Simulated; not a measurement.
**Magnetic state of Mn2Sb from several starts**

A self-consistent run ends on one state, which hangs on the start. Several orders of Mn2Sb are therefore started and their energies compared.

Calculated with an electronic-structure code; PBE; plane-wave spin-polarised DFT, collinear, PAW, self-consistent single point; PAW set soft_1.

Report form: the programs' logs are mostly left out.

## 1. Starting point

Symmetry: P4/nmm, No. 129, tetragonal system. Conventional cell: a = 4.078 Å, b = 4.078 Å, c = 6.557 Å, α = 90.00°, β = 90.00°, γ = 90.00°. Nearest to Mn lie 4 Sb at 2.74 Å and 8 Mn at 2.79 to 2.88 Å. Nearest to Mn lie 4 Mn at 2.79 Å and 5 Sb at 2.83 to 2.88 Å. Nearest to Sb lie 9 Mn at 2.74 to 2.88 Å. Farther neighbours are not listed.

## 2. Run 1 (ferro ++++)

The first start has every moment pointing the same way.

Input file input.yaml:

```yaml
crystal:
  lattice:
    - [4.078, 0.0, 0.0]
    - [0.0, 4.078, 0.0]
    - [0.0, 0.0, 6.557]
  atoms:
    - { symbol: Mn, position: [0.0, 0.0, 0.0], spin: 3.5 }
    - { symbol: Mn, position: [0.5, 0.5, 0.0], spin: 3.5 }
    - { symbol: Mn, position: [0.5, 0.0, 0.2897], spin: 3.5 }
    - { symbol: Mn, position: [0.0, 0.5, 0.7103], spin: 3.5 }
    - { symbol: Sb, position: [0.5, 0.0, 0.7207] }
    - { symbol: Sb, position: [0.0, 0.5, 0.2793] }
magnetization:
  spin_polarized: true
kpoints:
  mp_grid: { grid: [8, 8, 8] }
hamiltonian:
  xc: pbe
  pseudopotentials: { kind: paw, paw: { folder: soft_1 } }
scf:
  occupations: { method: fermi_dirac, width: 0.05 }
  lower_state_search: "off"
checkpoint:
  write: ground.run
  compress: false
  write_wavefunctions: false
  write_every: 100000
```

Run with:

```bash
$ dft run input.yaml --threads 8 --pin off --max-ram 15360MiB --backend cpu --events-out ev --progress --plain --runs-dir out
```

Run time: 9.7 s. Hardware: 8 threads of Arm Neoverse V2, shared host; peak memory 1 GiB; 74 s of CPU time.

Site moment by atom:

| atom | site moment (μB) |
| --- | --- |
| Mn1 | 2.78 |
| Mn2 | 2.78 |
| Mn3 | 3.63 |
| Mn4 | 3.63 |
| Sb5 | -0.09 |
| Sb6 | -0.09 |

The run ends ferromagnetic, with moments up to 3.63 μB.

## 3. Run 2 (antiferro ++−−)

Opposed moments come next; the k mesh has the same density, so that energies compare.

Edit input.yaml of step 2 so:

```diff
@@ -8,4 +8,4 @@
     - { symbol: Mn, position: [0.5, 0.5, 0.0], spin: 3.5 }
-    - { symbol: Mn, position: [0.5, 0.0, 0.2897], spin: 3.5 }
-    - { symbol: Mn, position: [0.0, 0.5, 0.7103], spin: 3.5 }
+    - { symbol: Mn, position: [0.5, 0.0, 0.2897], spin: -3.5 }
+    - { symbol: Mn, position: [0.0, 0.5, 0.7103], spin: -3.5 }
     - { symbol: Sb, position: [0.5, 0.0, 0.7207] }
```

The job ended after 9.8 s (8 threads; peak memory 1.1 GiB; 76 s of CPU time).

Site moment by atom:

| atom | site moment (μB) |
| --- | --- |
| Mn1 | 2.75 |
| Mn2 | 2.75 |
| Mn3 | -3.75 |
| Mn4 | -3.75 |
| Sb5 | -0.01 |
| Sb6 | -0.01 |

The run ends ferrimagnetic, with moments up to 3.75 μB, 71.5 meV an atom below the first run in free energy.

## 4. Start 3: antiferro q=(0,1/2,0) +−+−+−+−

Wavevectors q are in fractions of the reciprocal vectors of the first cell as typed.

The cell is doubled to 12 atoms to hold this order.

input.yaml, the sections that differ from step 3:

```yaml
crystal:
  lattice:
    - [4.078, 0.0, 0.0]
    - [0.0, 8.156, 0.0]
    - [0.0, 0.0, 6.557]
  atoms:
    - { symbol: Mn, position: [0.0, 0.0, 0.0], spin: 3.5 }
    - { symbol: Mn, position: [0.0, 0.5, 0.0], spin: -3.5 }
    - { symbol: Mn, position: [0.5, 0.25, 0.0], spin: 3.5 }
    - { symbol: Mn, position: [0.5, 0.75, 0.0], spin: -3.5 }
    - { symbol: Mn, position: [0.5, 0.0, 0.2897], spin: 3.5 }
    - { symbol: Mn, position: [0.5, 0.5, 0.2897], spin: -3.5 }
    - { symbol: Mn, position: [0.0, 0.25, 0.7103], spin: 3.5 }
    - { symbol: Mn, position: [0.0, 0.75, 0.7103], spin: -3.5 }
    - { symbol: Sb, position: [0.5, 0.0, 0.7207] }
    - { symbol: Sb, position: [0.5, 0.5, 0.7207] }
    - { symbol: Sb, position: [0.0, 0.25, 0.2793] }
    - { symbol: Sb, position: [0.0, 0.75, 0.2793] }
kpoints:
  mp_grid: { grid: [8, 4, 8] }
# magnetization, hamiltonian, scf, checkpoint: as in step 3
```

It took 22 s on 8 threads; peak memory 3.1 GiB; 2.9 min of CPU time.

Site moment by atom:

| atom | site moment (μB) |
| --- | --- |
| Mn1 | 2.90 |
| Mn2 | -2.90 |
| Mn3 | 2.90 |
| Mn4 | -2.90 |
| Mn5 | 3.66 |
| Mn6 | -3.66 |
| Mn7 | 3.66 |
| Mn8 | -3.66 |
| Sb9 | -0.02 |
| Sb10 | 0.02 |
| Sb11 | -0.02 |
| Sb12 | 0.02 |

The run ends antiferromagnetic, with moments up to 3.66 μB, 9.90 meV an atom below the first run in free energy.

## 5. Start 4: antiferro q=(0,0,1/2) +−+−+−−+

A self-consistent run from these starting moments shows which magnetic state they lead to.

The cell is doubled to 12 atoms to hold this order.

This run holds the same structure in another cell (b 8.156 → 4.078 Å, c 6.557 → 13.114 Å).

input.yaml, the sections that differ from step 4:

```yaml
crystal:
  lattice:
    - [4.078, 0.0, 0.0]
    - [0.0, 4.078, 0.0]
    - [0.0, 0.0, 13.114]
  atoms:
    - { symbol: Mn, position: [0.0, 0.0, 0.0], spin: 3.5 }
    - { symbol: Mn, position: [0.0, 0.0, 0.5], spin: -3.5 }
    - { symbol: Mn, position: [0.5, 0.5, 0.0], spin: 3.5 }
    - { symbol: Mn, position: [0.5, 0.5, 0.5], spin: -3.5 }
    - { symbol: Mn, position: [0.5, 0.0, 0.14485], spin: 3.5 }
    - { symbol: Mn, position: [0.5, 0.0, 0.64485], spin: -3.5 }
    - { symbol: Mn, position: [0.0, 0.5, 0.35515], spin: -3.5 }
    - { symbol: Mn, position: [0.0, 0.5, 0.85515], spin: 3.5 }
    - { symbol: Sb, position: [0.5, 0.0, 0.36035] }
    - { symbol: Sb, position: [0.5, 0.0, 0.86035] }
    - { symbol: Sb, position: [0.0, 0.5, 0.13965] }
    - { symbol: Sb, position: [0.0, 0.5, 0.63965] }
kpoints:
  mp_grid: { grid: [8, 8, 4] }
# magnetization, hamiltonian, scf, checkpoint: as in step 4
```

Wall time 14 s (8 threads); peak memory 2.3 GiB; 1.8 min of CPU time.

The run ends antiferromagnetic, with moments up to 3.59 μB, 5.20 meV an atom above the first run in free energy.

## 6. Run 5 (antiferro q=(0,0,1/2) +−−++−−+)

This order needs a doubled cell of 12 atoms.

Edit input.yaml of step 5 so:

```diff
@@ -8,4 +8,4 @@
     - { symbol: Mn, position: [0.0, 0.0, 0.5], spin: -3.5 }
-    - { symbol: Mn, position: [0.5, 0.5, 0.0], spin: 3.5 }
-    - { symbol: Mn, position: [0.5, 0.5, 0.5], spin: -3.5 }
+    - { symbol: Mn, position: [0.5, 0.5, 0.0], spin: -3.5 }
+    - { symbol: Mn, position: [0.5, 0.5, 0.5], spin: 3.5 }
     - { symbol: Mn, position: [0.5, 0.0, 0.14485], spin: 3.5 }
```

Run time: 25 s. Hardware: 8 threads; peak memory 2.2 GiB; 3.2 min of CPU time.

The run ends antiferromagnetic, with moments up to 3.65 μB, 0.156 meV an atom above the first run in free energy.

## 7. Start 6: antiferro +−+−

input.yaml, the sections that differ from step 6:

```yaml
crystal:
  lattice:
    - [4.078, 0.0, 0.0]
    - [0.0, 4.078, 0.0]
    - [0.0, 0.0, 6.557]
  atoms:
    - { symbol: Mn, position: [0.0, 0.0, 0.0], spin: 3.5 }
    - { symbol: Mn, position: [0.5, 0.5, 0.0], spin: -3.5 }
    - { symbol: Mn, position: [0.5, 0.0, 0.2897], spin: 3.5 }
    - { symbol: Mn, position: [0.0, 0.5, 0.7103], spin: -3.5 }
    - { symbol: Sb, position: [0.5, 0.0, 0.7207] }
    - { symbol: Sb, position: [0.0, 0.5, 0.2793] }
kpoints:
  mp_grid: { grid: [8, 8, 8] }
# magnetization, hamiltonian, scf, checkpoint: as in step 6
```

Elapsed: 32 s, on 8 threads; peak memory 1.4 GiB; 4.2 min of CPU time.

The run ends antiferromagnetic, with moments up to 3.62 μB, 15.8 meV an atom below the first run in free energy.

## 8. Energies of the orders

Lowest of the starts tried; no proof of the ground state. Ranking, by row:

| typed order | final state | order kept | energy over the lowest (meV an atom) | energy (meV a magnetic atom) | largest moment (μB) | net moment (μB a cell) | atoms |
| --- | --- | --- | --- | --- | --- | --- | --- |
| antiferro ++-- | ferrimagnetic | yes | 0 | 0 | 3.747 | -2.195 | 6 |
| antiferro +-+- | antiferromagnetic | yes | 55.65 | 83.47 | 3.624 | 0 | 6 |
| antiferro q=(0,1/2,0) +-+-+-+- | antiferromagnetic | yes | 61.58 | 92.37 | 3.659 | 0 | 12 |
| ferro ++++ | ferromagnetic | yes | 71.48 | 107.2 | 3.626 | 12.87 | 6 |
| antiferro q=(0,0,1/2) +--++--+ | antiferromagnetic | yes | 71.64 | 107.5 | 3.651 | 0 | 12 |
| antiferro q=(0,0,1/2) +-+-+--+ | antiferromagnetic | yes | 76.69 | 115 | 3.594 | 0 | 12 |

## 9. Do the couplings give these energies?

Couplings from a run on the lowest state (constrained moments), for some of the shells:

| pair | distance (Å) | mean J (meV) | range within the shell (meV) |
| --- | --- | --- | --- |
| Mn–Mn | 2.79 | -11.0 | 0 |
| Mn–Mn | 2.88 | -34.1 | 0 |
| Mn–Mn | 3.99 | -0.101 | 0 |
| Mn–Mn | 4.08 | -1.28 | 14 |
| Mn–Mn | 4.77 | -6.14 | 0 |
| Mn–Mn | 4.94 | -6.34 | 0 |
| Mn–Mn | 5.08 | -6.91 | 0 |
| Mn–Mn | 5.77 | -1.27 | 9.6 |
| Mn–Mn | 6.45 | -3.75 | 0 |
| Mn–Mn | 6.56 | -4.65 | 7.3 |

With E = −Σ J e·e over ordered pairs, summed pair by pair out to 8.65 Å, the orders cost (meV a magnetic atom):

| typed order | self-consistent | from the couplings |
| --- | --- | --- |
| antiferro ++-- | 0.0 | 0.0 |
| antiferro +-+- | 83.5 | -46.5 |
| antiferro q=(0,1/2,0) +-+-+-+- | 92.4 | 25.8 |
| ferro ++++ | 107.2 | 235.0 |
| antiferro q=(0,0,1/2) +--++--+ | 107.5 | -37.8 |
| antiferro q=(0,0,1/2) +-+-+--+ | 115.0 | 174.5 |

## 10. Results

| Item | Value |
| --- | --- |
| lowest state found | ferrimagnetic (typed antiferro ++−−) |
| largest site moment in that state | 3.75 μB |
| net moment a cell in that state | -2.19 μB |
| next state | antiferromagnetic, 83.5 meV a magnetic atom higher |

Of the runs that finished, the ferrimagnetic state from the start «antiferro ++−−» lies lowest, with moments up to 3.75 μB, 83 meV a magnetic atom below the next, an antiferromagnetic state. A coupling run on the lowest state with moments reads a negative rotation (-785 meV a cell at q = (0.00, 0.25, -0.50) of its cell, a point of a coarse mesh), so another order, collinear or not, may lie lower; for orders in the ranking the self-consistent energies outweigh this reading. The couplings rank the orders otherwise than the self-consistent runs; why was not tested.

To bear in mind: Only free energies at a smearing of 0.05 eV are compared; with states at the Fermi level the differences shift at zero width. Only the starts of this study were tried; further patterns, canted and longer-period orders are not in the ranking. The cell is a database entry; whether it is the phase that this substance takes at low temperature was not checked, so the results belong to this structure alone. The program's own search for lower states was off in the run that this rests on.

[Logs and program files are shortened in this print: banners, set-up blocks, solver, clock and traceback lines can be left out without a mark of their own.]

[Logs are printed without paths, hosts, clocks, repeated set-up lines and the standing remarks that a program may print on its own settings, such as how far it seeks lower states.]

[Hosts, paths, dates, database ids (printed as entryN), source tags and the programs' standing remarks are cut or masked in the printed files.]

[Where a cell is said to come from a database of computed structures, the database is the Materials Project.]
